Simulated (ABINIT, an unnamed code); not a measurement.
# Do two plane-wave codes agree on Rb2H6Pt (Fm-3m)?, part 2 of 3

At matched settings, how closely do two programs agree for Rb2H6Pt (Fm-3m)?

ABINIT 10.8.3 and the unnamed code; LDA and many-body steps on it, plane waves. Known limits of the many-body steps: not at the basis limit; no spin polarisation; d states lean on the start; no spin-orbit coupling; coarse k mesh.

So far. Step 3 (Screening, 2×2×2 mesh, 123 bands, screening to 114.3 eV): Local fields lower ε∞ by 23 %. On a Γ-centred mesh this coarse the value itself is usually too large, while a short band sum pulls it down. Step 4 (ABINIT, norm-conserving, Godby-Needs plasmon pole): The gap on the mesh goes from 3.78 eV to 6.10 eV, a correction of +2.32 eV.

## 6. ABINIT, norm-conserving, contour deformation

This step: G0W0 on LDA, plane waves, norm-conserving pseudopotentials.

Input file run.abi:

```
acell 3*1.0 Angstrom
rprim 
  0.000000000000 4.260795920000 4.260795920000
  4.260795920000 0.000000000000 4.260795920000
  4.260795920000 4.260795920000 0.000000000000
ntypat 3
znucl 37 1 78
natom 9
typat 1 1 2 2 2 2 2 2 3
xred 
  0.750000000000 0.750000000000 0.750000000000
  0.250000000000 0.250000000000 0.250000000000
  0.807305340000 0.807305340000 0.192694660000
  0.192694660000 0.807305340000 0.192694660000
  0.807305340000 0.192694660000 0.192694660000
  0.192694660000 0.192694660000 0.807305340000
  0.807305340000 0.192694660000 0.807305340000
  0.192694660000 0.807305340000 0.807305340000
  0.000000000000 0.000000000000 0.000000000000
pp_dirpath "pseudos"
pseudos "Rb.upf, H.upf, Pt.upf"
ecut 34
ngkpt 2 2 2
nshiftk 1
shiftk 0 0 0
kptopt 1
chksymbreak 0
istwfk *1
occopt 1
irdwfk 1
optdriver 4
nband 123
gwcalctyp 2
ecutsigx 34
symsigma 1
nkptgw 2
kptgw 
  0.5000000000 0.5000000000 0.0000000000
  0.0000000000 0.0000000000 0.0000000000
bdgw 
  20 23
  19 24
ecuteps 4.2
irdscr 1
indata_prefix "in"
outdata_prefix "out"
tmpdata_prefix "tmp"
```

Run with:

```sh
$ OMP_NUM_THREADS=1 mpirun -n 4 abinit run.abi > log
```

The log of the run:

```text
.Version 10.8.3 of ABINIT. v10.8.2 released Aug 2026.

 Symmetries : space group Fm -3 m (#225); Bravais cF (face-center cubic)
[... echo of the input left out ...]
== DATASET  1 ==================================================================
-   mpi_nproc: 4, omp_nthreads: 1 (-1 if OMP is not activated)

--- !DatasetInfo
iteration_state: {dtset: 1, }
dimensions: {natom: 9, nkpt: 3, mband: 123, nsppol: 1, nspinor: 1, nspden: 1, mpw: 9922, }
cutoff_energies: {ecut:  34.0, pawecutdg:  -1.0, }
electrons: {nelect:   4.20000000E+01, charge:   0.00000000E+00, occopt:   1.00000000E+00, tsmear:   1.00000000E-02, }

 SIGMA: Calculation of the GW corrections

 Based on a program developped by R.W. Godby, V. Olevano, G. Onida, and L. Reining.
 Incorporated in ABINIT by V. Olevano, G.-M. Rignanese, and M. Torrent.
.Using double precision arithmetic ; gwpc =  8

[... cell and pseudopotentials left out ...]
--------------------------------------------------------------------------------

 ==== K-mesh for the wavefunctions ====
 Number of points in the irreducible wedge :     3
[... list of points left out ...]
 Together with 48 symmetry operations and time-reversal symmetry
 yields     8 points in the full Brillouin Zone.

 ==== Q-mesh for screening function ====
 Number of points in the irreducible wedge :     3
[... list of points left out ...]
 Together with 48 symmetry operations and time-reversal symmetry
 yields     8 points in the full Brillouin Zone.

 vcoul_init : cutoff-mode = AUXILIARY_FUNCTION
 q-points for optical limit:   1
     1)      0.000010    0.000020    0.000030
 setmesh: FFT mesh size selected  =    60x   60x   60
          total number of points  =       216000

 Number of electrons calculated from density =   42.0000; Expected =   42.0000
[...]
number of omega for Sigma on real axis              0
 max omega for Sigma on real axis  [eV]           0.00
 zcut for avoiding poles [eV]                     0.10

 EPSILON^-1 parameters (SCR file):
 dimension of the eps^-1 matrix on file            411
 dimension of the eps^-1 matrix used               411
 number of plane-waves for wavefunctions          9841
 number of bands                                   123
 number of q-points in IBZ                           3
 number of frequencies                              24
 number of real frequencies                         16
 number of imag frequencies                          8

 matrix elements of self-energy operator (all in [eV])

 Perturbative Calculation

--- !SelfEnergy_ee
iteration_state: {dtset: 1, }
kpoint     : [   0.500,    0.500,    0.000, ]
spin       : 1
KS_gap     :    3.783
QP_gap     :    6.032
Delta_QP_KS:    2.249
data: !SigmaeeData |
     Band     E0 <VxcDFT>   SigX SigC(E0)      Z dSigC/dE  Sig(E)    E-E0       E
       20  -0.977 -11.611 -14.610   1.851   0.800  -0.250 -12.529  -0.919  -1.896
       20   0.000   0.000   0.000   0.000   0.000   0.000   0.000   0.000   0.000
       21  -0.977 -11.611 -14.610   1.851   0.800  -0.250 -12.529  -0.919  -1.896
[...]
--- !SelfEnergy_ee
iteration_state: {dtset: 1, }
kpoint     : [   0.000,    0.000,    0.000, ]
spin       : 1
KS_gap     :    4.861
QP_gap     :    6.984
Delta_QP_KS:    2.124
data: !SigmaeeData |
     Band     E0 <VxcDFT>   SigX SigC(E0)      Z dSigC/dE  Sig(E)    E-E0       E
[...]
24   4.515 -11.621  -7.111  -2.342   0.829  -0.206  -9.823   1.798   6.312
       24   0.000   0.000   0.000  -0.001   0.000   0.000  -0.001  -0.001  -0.001

== END DATASET(S) ==============================================================
================================================================================

 -outvars: echo values of variables after computation  --------
           etotal      0.0000000000E+00
            nband         123
             nkpt           3
          spgroup         225
 [... the other variables as echoed above ...]

 Calculation completed.
```

Numbers from this step:

```yaml
g0w0_gap_on_the_points_computed: 6.032 eV
starting_gap_on_the_mesh: 3.783 eV
k_of_the_valence_top: 0.5, 0.5, 0
k_of_the_conduction_bottom: 0.5, 0.5, 0
z_at_the_valence_top: 0.8
z_at_the_conduction_bottom: 0.839
least_direct_g0w0_gap_on_the_computed_points: 6.032 eV
```

Against G0W0 in ABINIT (2×2×2 mesh, 123 bands, screening to 114.3 eV, Godby-Needs plasmon pole), the gap moves by −0.068 eV.

## 7. The unnamed code, norm-conserving, Godby-Needs plasmon pole

This step: unnamed code; G0W0 on LDA, plane waves, norm-conserving pseudopotentials.

G0W0 replaces the xc potential by the self-energy, built once from these orbitals. Only a window of levels is corrected, while the sums run over the empty bands that the input names.

Input file input.yaml:

```yaml
crystal:
  lattice:
    - [0.0, 4.26079592, 4.26079592]
    - [4.26079592, 0.0, 4.26079592]
    - [4.26079592, 4.26079592, 0.0]
  atoms:
    - { symbol: Rb, position: [0.75, 0.75, 0.75] }
    - { symbol: Rb, position: [0.25, 0.25, 0.25] }
    - { symbol: H, position: [0.80730534, 0.80730534, 0.19269466] }
    - { symbol: H, position: [0.19269466, 0.80730534, 0.19269466] }
    - { symbol: H, position: [0.80730534, 0.19269466, 0.19269466] }
    - { symbol: H, position: [0.19269466, 0.19269466, 0.80730534] }
    - { symbol: H, position: [0.80730534, 0.19269466, 0.80730534] }
    - { symbol: H, position: [0.19269466, 0.80730534, 0.80730534] }
    - { symbol: Pt, position: [0.0, 0.0, 0.0] }
kpoints:
  mp_grid: { grid: [2, 2, 2] }
hamiltonian:
  xc: lda
  pseudopotentials: { kind: nc, accuracy: standard }
scf:
  occupations: { method: fixed }
gw:
  n_empty_bands: 102
  ecut_chi: 114.29
  qp_bands: [v2, c2]
  qp_kpoints: [[0.5, 0.5, 0.0], [0.0, 0.0, 0.0]]
  screening: { model: godby_needs }
  pair_densities: pseudo
  plasmon_pole_fit_frequency: 19.3478
basis:
  ecutwfc: 925.19
```

Run with:

```sh
$ dft run input.yaml --threads 4 --pin off --max-ram 7372MiB --backend cpu --events-out ev --progress --plain --runs-dir out
```

The log of the run:

```text
Warning: basis.ecutwfc = 925.19 eV is below the records' recommended 1142.878222 eV, and the density's cutoff is lower with it unless basis.ecutrho_ratio is high enough to keep the records' density cutoff: compare with a run at a higher cutoff
Engine: dft, aarch64-unknown-linux-gnu
Pseudopotentials: kind: nc
Pseudopotential: Rb, nc, valence charge 9, recommended cutoff 571.439111 eV (normal), Rb.nc.paw (PseudoDojo's, or run here from an input of PseudoDojo's; its table is named by hamiltonian.pseudopotentials.accuracy)
Pseudopotential: H, nc, valence charge 1, recommended cutoff 1006.821291 eV (normal), H.nc.paw (PseudoDojo's, or run here from an input of PseudoDojo's; its table is named by hamiltonian.pseudopotentials.accuracy)
Pseudopotential: Pt, nc, valence charge 18, recommended cutoff 1142.878222 eV (normal), Pt.nc.paw (PseudoDojo's, or run here from an input of PseudoDojo's; its table is named by hamiltonian.pseudopotentials.accuracy)
Functional definition: SPW92
  exchange = slater_x
  correlation = pw_c
Crystal: 9 atoms, lattice volume = 154.704 Å³
Basis set: ecut = 925.19 eV, 9841 PW (Γ)
Bands: 30, of which v1, the nominal top of the filled ones, is band 21 counted from 1 (20 counted from 0)
Symmetry: 48 space group operations
Space group: Fm-3m (ITA 225), of the structure as read, at distance tolerance 5.4e-5 Å
k-points: 3 of 8
Non-local potential: Rb, projectors of the file, l = 0: 2, l = 1: 2, l = 2: 2
Non-local potential: H, projectors of the file, l = 0: 2, l = 1: 1
Non-local potential: Pt, projectors of the file, l = 0: 2, l = 1: 2, l = 2: 2, l = 3: 2
Initial density: superposition of atomic densities (chi_scale 0.1, normalization cell, long waves kept (reshape's long-wave potential 0.00 eV rms))
Initial wavefunctions: pseudopotential atomic-orbital guess
Functional: x = slater, c = lda
SCF iter   1: F=—  HF=-5138.504883 eV  |F-HF|=—  |Δ(HF+E_count)|=         —  Δρ=1.44e-1  dr2=4.61e1  ethr=3.10e-3  ⟨swp⟩=5.7  Hψ=367  notcnv=0  defer=18
preconditioner: auto → Resta (q_TF=auto, 2.195 Å⁻¹)  ε∞=3.1  [insulator: Δε(μ)=1.896 eV  Ē_g=11.352 eV  n_scr=26 (ndim 8)  ℏωp=16.4 eV  f_vac=0.022  ε∞_Penn≈3.1]
SCF iter   2: F=—  HF=-5130.835128 eV  |F-HF|=—  |Δ(HF+E_count)|=    7.67e0  Δρ=5.33e-2  dr2=7.37e0  ethr=3.10e-3  ⟨swp⟩=4.7  Hψ=293  notcnv=0  defer=18
SCF iter   3: F=—  HF=-5129.090809 eV  |F-HF|=—  |Δ(HF+E_count)|=    1.74e0  Δρ=1.75e-2  dr2=5.44e-1  ethr=3.10e-3  ⟨swp⟩=3.0  Hψ=191  notcnv=0  defer=18
SCF iter   4: F=—  HF=-5128.968938 eV  |F-HF|=—  |Δ(HF+E_count)|=   1.22e-1  Δρ=8.91e-3  dr2=2.44e-1  ethr=1.29e-3  ⟨swp⟩=3.0  Hψ=154  notcnv=0  defer=21
SCF iter   5: F=—  HF=-5128.919365 eV  |F-HF|=—  |Δ(HF+E_count)|=   4.96e-2  Δρ=3.30e-3  dr2=3.10e-2  ethr=5.81e-4  ⟨swp⟩=2.7  Hψ=103  notcnv=0  defer=20
SCF iter   6: F=—  HF=-5128.914304 eV  |F-HF|=—  |Δ(HF+E_count)|=   5.06e-3  Δρ=5.39e-4  dr2=3.97e-4  ethr=7.39e-5  ⟨swp⟩=2.7  Hψ=119  notcnv=0  defer=21
SCF iter   7: F=—  HF=-5128.914413 eV  |F-HF|=—  |Δ(HF+E_count)|=   1.09e-4  Δρ=2.65e-4  dr2=2.16e-4  ethr=9.46e-7  ⟨swp⟩=2.0  Hψ=176  notcnv=0  defer=20
SCF iter   8: F=—  HF=-5128.914378 eV  |F-HF|=—  |Δ(HF+E_count)|=   3.51e-5  Δρ=7.39e-5  dr2=1.80e-5  ethr=5.14e-7  ⟨swp⟩=2.0  Hψ=88  notcnv=0  defer=14
SCF iter   9: F=-5128.914377 eV  HF=-5128.914377 eV  |F-HF|=2.50e-8  |Δ(HF+E_count)|=   6.49e-7  Δρ=9.10e-6  dr2=9.66e-8  ethr=2.38e-10  ⟨swp⟩=14.3  Hψ=611  notcnv=0
SCF 1 converged in 9 iterations: F = -5128.914377 eV  dr2 = 9.66e-8
NSCF: frozen V_eff on 3 k-points
G₀W₀ screening: q 1/3
[... further progress lines ...]
NSCF: frozen V_eff on 1 k-points
NSCF: frozen V_eff on 1 k-points
SCF converged after 9 iterations
Free energy (F): -5128.914377 eV
Harris-Foulkes:  -5128.914377 eV  (|F-HF|=2.50e-8)
Internal energy: -5128.914377 eV  (E = F + TS)
E sigma→0 (E₀):  -5128.914377 eV
Fermi energy:    1.584838 eV
--- Per-component energies (eV) ---
  E_band       = -665.124355
  E_kinetic    = 1488.406233
  E_local      = -4975.522751  (includes V_loc(G=0)·N_el)
  E_nonlocal   = 136.311339
  E_hartree    = 1753.189943
  E_xc         = -1080.593025
  E_vxc        = -820.714937  (∫ρ·V_xc dr)
  E_ewald      = -2450.706116
  E_smearing   = -0.000000  (= −TS)
  E_closure    = 0.000000  (closes the sum)
  Σ components = -5128.914377   (vs F -5128.914377, Δ=0.00e0)
--- Band table (eV) ---
  k-point 0: bands = [... 17 lower, 0.8391, 1.2728, 1.2728, 1.2728, 6.1240, 7.0650, 7.0650, 10.2018, ... 5 higher]
  k-point 1: bands = [... 17 lower, 0.8205, 0.8765, 1.5348, 1.5348, 6.8979, 6.8979, 7.7517, 7.8520, ... 5 higher]
  k-point 2: bands = [... 17 lower, 0.8133, 0.8518, 1.5848, 1.5848, 5.3569, 7.5947, 8.3091, 8.4735, ... 5 higher]
--- G₀W₀: ω_p = 19.3478 eV, 8 q-points, 102 empty bands' worth ---
  eigenvalues of the whole cell's RPA ε∞ on this k-mesh (on a slab, of 1 + 4πα/V) = 2.8163, 2.8163, 2.8163; static W/v taken at q = 0 is 0.355072
  GN-PPA: 439714/1513753 pairs with Re ω̃² < 0 across q-mesh
    ik  band        ε_KS         Σx   Σc(E_QP)       V_xc       Z   E_QP_lin       E_QP  E_QP is
     0    20      1.2728   -14.7122     2.3191   -11.1071  0.8138    -0.0224    -0.0132  root
     0    21      1.2728   -14.7122     2.3191   -11.1071  0.8138    -0.0224    -0.0132  root
     0    22      6.1240    -3.1727    -3.0805    -7.2853  0.8575     7.1619     7.1562  root
     0    23      7.0650    -7.1035    -2.8733   -11.6121  0.8390     8.7156     8.7002  root
     2    20      1.5848   -15.2243     2.3396   -11.6034  0.8133     0.2938     0.3036  root
     2    21      1.5848   -15.2243     2.3396   -11.6034  0.8133     0.2938     0.3036  root
     2    22      5.3569    -5.7821    -2.5595    -9.4954  0.8486     6.5177     6.5108  root
     2    23      7.5947    -4.3197    -3.1243    -8.8156  0.8502     8.9801     8.9664  root
```

Run time: 6.5 s. Hardware: 4 threads; peak memory 0.71 GiB; 24 s of CPU time.

The column dr2 measures how far the density is from self-consistency, as an energy; F and HF (Harris–Foulkes) agree once it is small.

Numbers from this step:

| Item | Value |
| --- | --- |
| G0W0 gap on the points computed | 6.207 eV |
| starting gap on the mesh | 3.772 eV |
| Z at the valence top | 0.8133 |
| Z at the conduction bottom | 0.8486 |
| k of the valence top | 0, -0.5, -0.5 |
| k of the conduction bottom | 0, -0.5, -0.5 |
| gap by the linearised equation | 6.224 eV |

Against G0W0 in ABINIT (2×2×2 mesh, 123 bands, screening to 114.3 eV, Godby-Needs plasmon pole), the gap moves by +0.107 eV.

(Part 2 of 3 ends here.)

[Paths, hosts, dates, memory and timing lines, banners, echoed tables and standing remarks are left out of the program output.]

[Logs are printed without paths, hosts, clocks, repeated set-up lines and the standing remarks that a program may print on its own settings, such as how far it seeks lower states.]

[Runs of the session that timed out or met a known fault of the program may be left out.]

[Hosts, paths, dates, database ids (printed as entryN), source tags and the programs' standing remarks are cut or masked in the printed files.]

[G0W0 gaps are taken among the corrected bands and points alone; a level outside them can change the order at an edge.]

[Where the unnamed code stands beside ABINIT at settings called matched, ABINIT's density can come from a denser mesh and the files from another edition; pairs whose starting gaps differed by over 0.03 eV were left out, so agreement reads better than it is.]
